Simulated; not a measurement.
# Sn2SO (model structure): what the settings do to the optical spectrum

How far do the settings move the optical read-outs of Sn2SO (model structure)? The structure is a model built here, which may or may not match a known phase.

Program: an electronic-structure code. Level of theory: DFT, PBE, plane-wave PAW, default files, scalar-relativistic, independent-particle optical response without local fields. Results are calculated unless marked as measured.

This is a report of a sequence of runs, with most program output left out.

### 1. The structure

The cell holds 4 atoms: 2 Sn, 1 S and 1 O. Its edges and angles: a = 4.022 Å, b = 3.700 Å, c = 29.230 Å, α = 90.0°, β = 90.0°, γ = 90.0°. The S of the upper face replaced by O in a single layer of SnS. Vacuum lies along c. The height across the vacuum is the one that the program set for its solve, not the one typed.

### 2. Relaxation

The structure was built or cut out here, so it is relaxed before any spectrum is computed.

This step: DFT, PBE, plane-wave PAW, default files, scalar-relativistic, relaxation.

input.yaml

```yaml
crystal:
  lattice:
    - [4.02227172, 0.0, 0.0]
    - [0.0, 3.70023012, 0.0]
    - [0.0, 0.0, 18.92544]
  atoms:
    - { symbol: Sn, position: [0.0, 0.0, 0.57172949] }
    - { symbol: Sn, position: [0.5, 0.5, 0.42827051] }
    - { symbol: S, position: [0.0991, 0.0, 0.44463758] }
    - { symbol: O, position: [0.5991, 0.5, 0.55536242] }
  periodic: [true, true, false]
kpoints:
  mp_grid: { grid: [7, 7, 1] }
scf:
  occupations: { method: fermi_dirac, width: 0.05 }
hamiltonian:
  xc: pbe
  pseudopotentials: { kind: paw }
output:
  forces: true
  stress: true
relax:
  f_tol: 0.02
  max_steps: 50
  cell: {}
```

On the command line:

```bash
> dft run input.yaml --threads 4 --pin off --max-ram 8192MiB --backend cpu --events-out ev --progress --plain --runs-dir out
```

Run time: 2 min. Hardware: 4 threads of Intel Xeon Platinum 8488C (Sapphire Rapids), shared host; peak memory 0.83 GiB.

With the open boundary the program solves in a cell lengthened to 29.2 Å along the normal; volumes below are of that cell.

Relaxation path:

```tsv
step	energy less that of the first step (eV)	largest force component (eV/Å)	volume (Å³)
1	0.0000	1.6999	435.04
2	-0.6029	1.0292	437.80
3	-0.8337	0.3352	442.14
4	-0.9274	0.2781	458.99
5	-0.9363	0.1990	464.16
6	-0.9483	0.0719	470.63
7	-0.9519	0.0795	475.38
8	-0.9569	0.0349	481.80
9	-0.9588	0.0264	482.79
10	-0.9595	0.0167	481.45
11	-0.9598	0.0069	480.31
12*	-0.9869	0.0072	480.31
13	-0.9918	0.0112	487.93
14	-0.9929	0.0554	499.42
15	-0.9815	0.2453	504.44
16	-0.9930	0.0289	500.32
17	-0.9930	0.0089	500.68
18*	-1.0007	0.0089	500.68
19	-1.0008	0.0025	502.74
20	-1.0003	0.0032	506.59
21*	-1.0018	0.0031	506.59
```

Relaxation steps marked * repeat the geometry before them on a plane-wave basis chosen anew for their cell, so energy and pressure can jump there. Relaxation step 15 was tried and not accepted.

The run keeps the 2 symmetry operations that it works with, so distortions that break them were not tested.

```tsv
cell as run	before	after	change
a (Å)	4.022	4.766	+18.5 %
b (Å)	3.700	3.637	-1.7 %
```

The atoms that moved most (Å, along periodic axes as changes of fractional coordinates times the final cell, across vacuum about the mean position):

```tsv
atom	dx	dy	dz	length
Sn1	-0.567	0.000	0.077	0.572
O4	0.312	0.000	-0.312	0.441
S3	0.177	0.000	0.181	0.253
Sn2	0.077	0.000	0.053	0.094
```

The relaxed structure:

```cif
data_structure
_symmetry_space_group_name_H-M 'P 1'
_symmetry_Int_Tables_number 1
_cell_length_a 4.7658
_cell_length_b 3.6365
_cell_length_c 29.2300
_cell_angle_alpha 90.000
_cell_angle_beta 90.000
_cell_angle_gamma 90.000
_cell_volume 506.59
loop_
_atom_site_label
_atom_site_type_symbol
_atom_site_fract_x
_atom_site_fract_y
_atom_site_fract_z
_atom_site_occupancy
Sn1 Sn 0.88111 0.00000 0.37282 1
Sn2 Sn 0.51618 0.50000 0.27911 1
S3 S 0.13630 0.00000 0.29408 1
O4 O 0.66461 0.50000 0.34892 1
```

The relaxation ends with a largest force component of 0.0031 eV/Å.

### 3. Spectrum

With the density converged, the vertical transitions are summed over the zone.

This step: DFT, PBE, plane-wave PAW, default files, scalar-relativistic, independent-particle optical response without local fields.

input.yaml

```yaml
crystal:
  lattice:
    - [4.7658338986, 0.0, 0.0]
    - [0.0, 3.6365441154, 0.0]
    - [0.0, 0.0, 17.74]
  atoms:
    - { symbol: Sn, position: [-0.1188911613, 0.0, 0.577194914] }
    - { symbol: Sn, position: [0.5161833152, 0.5, 0.422805086] }
    - { symbol: S, position: [0.1362956715, 0.0, 0.4474621789] }
    - { symbol: O, position: [0.6646121746, 0.5, 0.5378231561] }
kpoints:
  mp_grid: { grid: [6, 7, 1] }
scf:
  occupations: { method: fixed }
hamiltonian:
  xc: pbe
  pseudopotentials: { kind: paw }
output:
  optics:
    e_range: [0, 12]
    de: 0.05
    sigma: 0.15
    nscf_kmesh: { grid: [10, 14, 1] }
    bands: { spectra_wanted_up_to: 12 }
```

It took 2 min on 4 threads; peak memory 1.5 GiB.

This step gave:

```
static polarisability along x                         : 3.321 Å
onset (0.5 % absorbance, or the direct gap if higher) : 2.019 eV
strongest absorbance peak                             : 4.267 eV
peak absorbance                                       : 15.22 %
least direct gap on the mesh                          : 1.941 eV
bands summed                                          : 65
spectra valid up to                                   : 16.67 eV
program's estimate of the k-sum error in Im epsilon   : 0.06 %
electrons in the f-sum                                : 17.92
```

The absorbance of the free sheet has structure finer than the step of the table below, so its rows give means over 0.5 eV, whole bins alone (the curve runs from 0 to 12 eV). Peaks (eV: height): E ∥ x 3.60: 15.0, 4.25: 15.2, 5.15: 13.3, 6.20: 9.75, 7.60: 7.29, 10.80: 6.55; E ∥ y 3.20: 9.59, 4.20: 11.8, 5.45: 19.3, 6.65: 10.3, 7.90: 8.35.

Absorbance of the free sheet against photon energy; means over each step:

```tsv
photon energy (eV)	E ∥ x (%)	E ∥ y (%)
1.0	0	0
1.5	9.4e-5	0.0126
2.0	0.799	2.05
2.5	3.74	2.96
3.0	6.14	7.25
3.5	12.5	8.26
4.0	11.8	9.09
4.5	12.5	9.34
5.0	11.3	13.6
5.5	9.22	17.4
6.0	7.57	11.6
6.5	7.34	8.98
7.0	5.78	7.14
7.5	6.76	7.10
8.0	5.09	7.57
8.5	4.13	5.73
9.0	5.82	6.09
9.5	6.13	6.47
10.0	5.80	5.36
10.5	6.01	4.10
11.0	5.85	3.65
11.5	4.48	3.65
```

### 4. Biaxial strain, x +4.0 %, y +4.0 %

Deforming the cell changes overlaps and with them gaps and oscillator strengths.

input.yaml, the sections that differ from step 3:

```yaml
crystal:
  lattice:
    - [4.9564672546, 0.0, 0.0]
    - [0.0, 3.78200588, 0.0]
    - [0.0, 0.0, 17.74]
  atoms:
    - { symbol: Sn, position: [-0.1188911613, 0.0, 0.577194914] }
    - { symbol: Sn, position: [0.5161833152, 0.5, 0.422805086] }
    - { symbol: S, position: [0.1362956715, 0.0, 0.4474621789] }
    - { symbol: O, position: [0.6646121746, 0.5, 0.5378231561] }
output:
  optics:
    e_range: [0, 12]
    de: 0.05
    sigma: 0.15
    nscf_kmesh: { grid: [10, 12, 1] }
    bands: { spectra_wanted_up_to: 12 }
# kpoints, scf, hamiltonian: as in step 3
```

The job ended after 68 s (4 threads; peak memory 1.6 GiB).

Read-outs, printed or worked out from the files:

| Item | Value |
| --- | --- |
| static polarisability along x | 3.178 Å |
| strongest absorbance peak | 3.507 eV |
| peak absorbance | 15.61 % |
| least direct gap on the mesh | 2.003 eV |
| bands summed | 67 |
| spectra valid up to | 16.59 eV |
| electrons in the f-sum | 17.75 |

The atoms keep their fractional positions in the strained cell; they aren't relaxed.

The absorbance of the free sheet, E ∥ x has structure finer than the step of the table below, so its rows give means over 0.25 eV, whole bins alone (the curve runs from 0 to 12 eV). Peaks (eV: height): base run 3.600: 15.0, 4.250: 15.2, 5.150: 13.3, 6.200: 9.75, 7.600: 7.29, 10.800: 6.55; biaxial strain, x +4.0 %, y +4.0 % 3.500: 15.6, 4.150: 14.9, 4.750: 12.2, 5.750: 10.0, 7.100: 6.20, 9.200: 7.10.

The runs together, line E ∥ x. Absorbance of the free sheet, E ∥ x against photon energy; means over each step:

```tsv
photon energy (eV)	base run (%)	biaxial strain, x +4.0 %, y +4.0 % (%)
1.50	0	0
1.75	0.00672	0.00513
2.00	0.532	0.539
2.25	2.56	2.54
2.50	3.71	3.00
2.75	5.11	4.29
3.00	6.09	6.52
3.25	7.69	9.53
3.50	13.5	14.9
3.75	13.3	11.2
4.00	10.5	12.4
4.25	14.5	13.5
4.50	12.4	10.7
4.75	10.0	11.7
5.00	11.5	10.4
5.25	11.9	8.12
5.50	9.27	6.82
5.75	6.72	9.43
6.00	7.35	7.37
6.25	9.03	5.52
6.50	7.15	4.40
6.75	6.37	4.26
7.00	5.67	5.63
7.25	5.90	5.59
7.50	7.03	4.74
7.75	6.23	4.34
8.00	5.13	4.07
8.25	4.18	3.47
8.50	3.90	4.03
8.75	5.16	5.74
9.00	5.72	6.88
9.25	6.31	6.78
9.50	6.31	5.41
9.75	5.31	6.21
10.00	5.99	5.89
10.25	6.01	6.13
10.50	5.92	6.64
10.75	6.43	5.47
11.00	5.88	4.38
11.25	5.00	4.64
11.50	4.41	4.63
11.75	4.31	3.90
```

The static polarisability goes from 3.32 to 3.18 Å, the least direct gap goes from 1.94 to 2.00 eV, the onset stays at 2.02 eV and the strongest peak, at 4.27 eV before, now lies at 3.51 eV (another peak of like height takes the lead), in 56 % of the base run's time.

### 5. Summary of results

```yaml
static_polarisability_along_x: 3.32 Å
onset_0p5_absorbance_or_the_direct_gap_if_higher: 2.02 eV
strongest_absorbance_peak: 4.27 eV
peak_absorbance: 15.2 %
```

What this shows: The static polarisability moves in “biaxial strain, x +4.0 %, y +4.0 %” (-4 %). In the base run the highest peak of the absorbance is 15.2 % of normally incident light, at 4.27 eV (E ∥ x, up to 12 eV). Excitons and phonon-assisted transitions are missing, and so are local fields; PBE gaps are as a rule too small, which pulls the onset down and the polarisability up. In the base run ε includes the program's bounded estimate of what the bands above those summed add. Spin-orbit coupling is left out although heavy atoms are present. In the base run the cell is 17.7 Å high, and the in-plane polarisability is (ε − 1) times that height over 4π; a run in another cell uses its own height.

[Logs are printed without paths, hosts, clocks, repeated set-up lines and the standing remarks that a program may print on its own settings, such as how far it seeks lower states.]

[Hosts, paths, dates, database ids (printed as entryN), source tags and the programs' standing remarks are cut or masked in the printed files.]
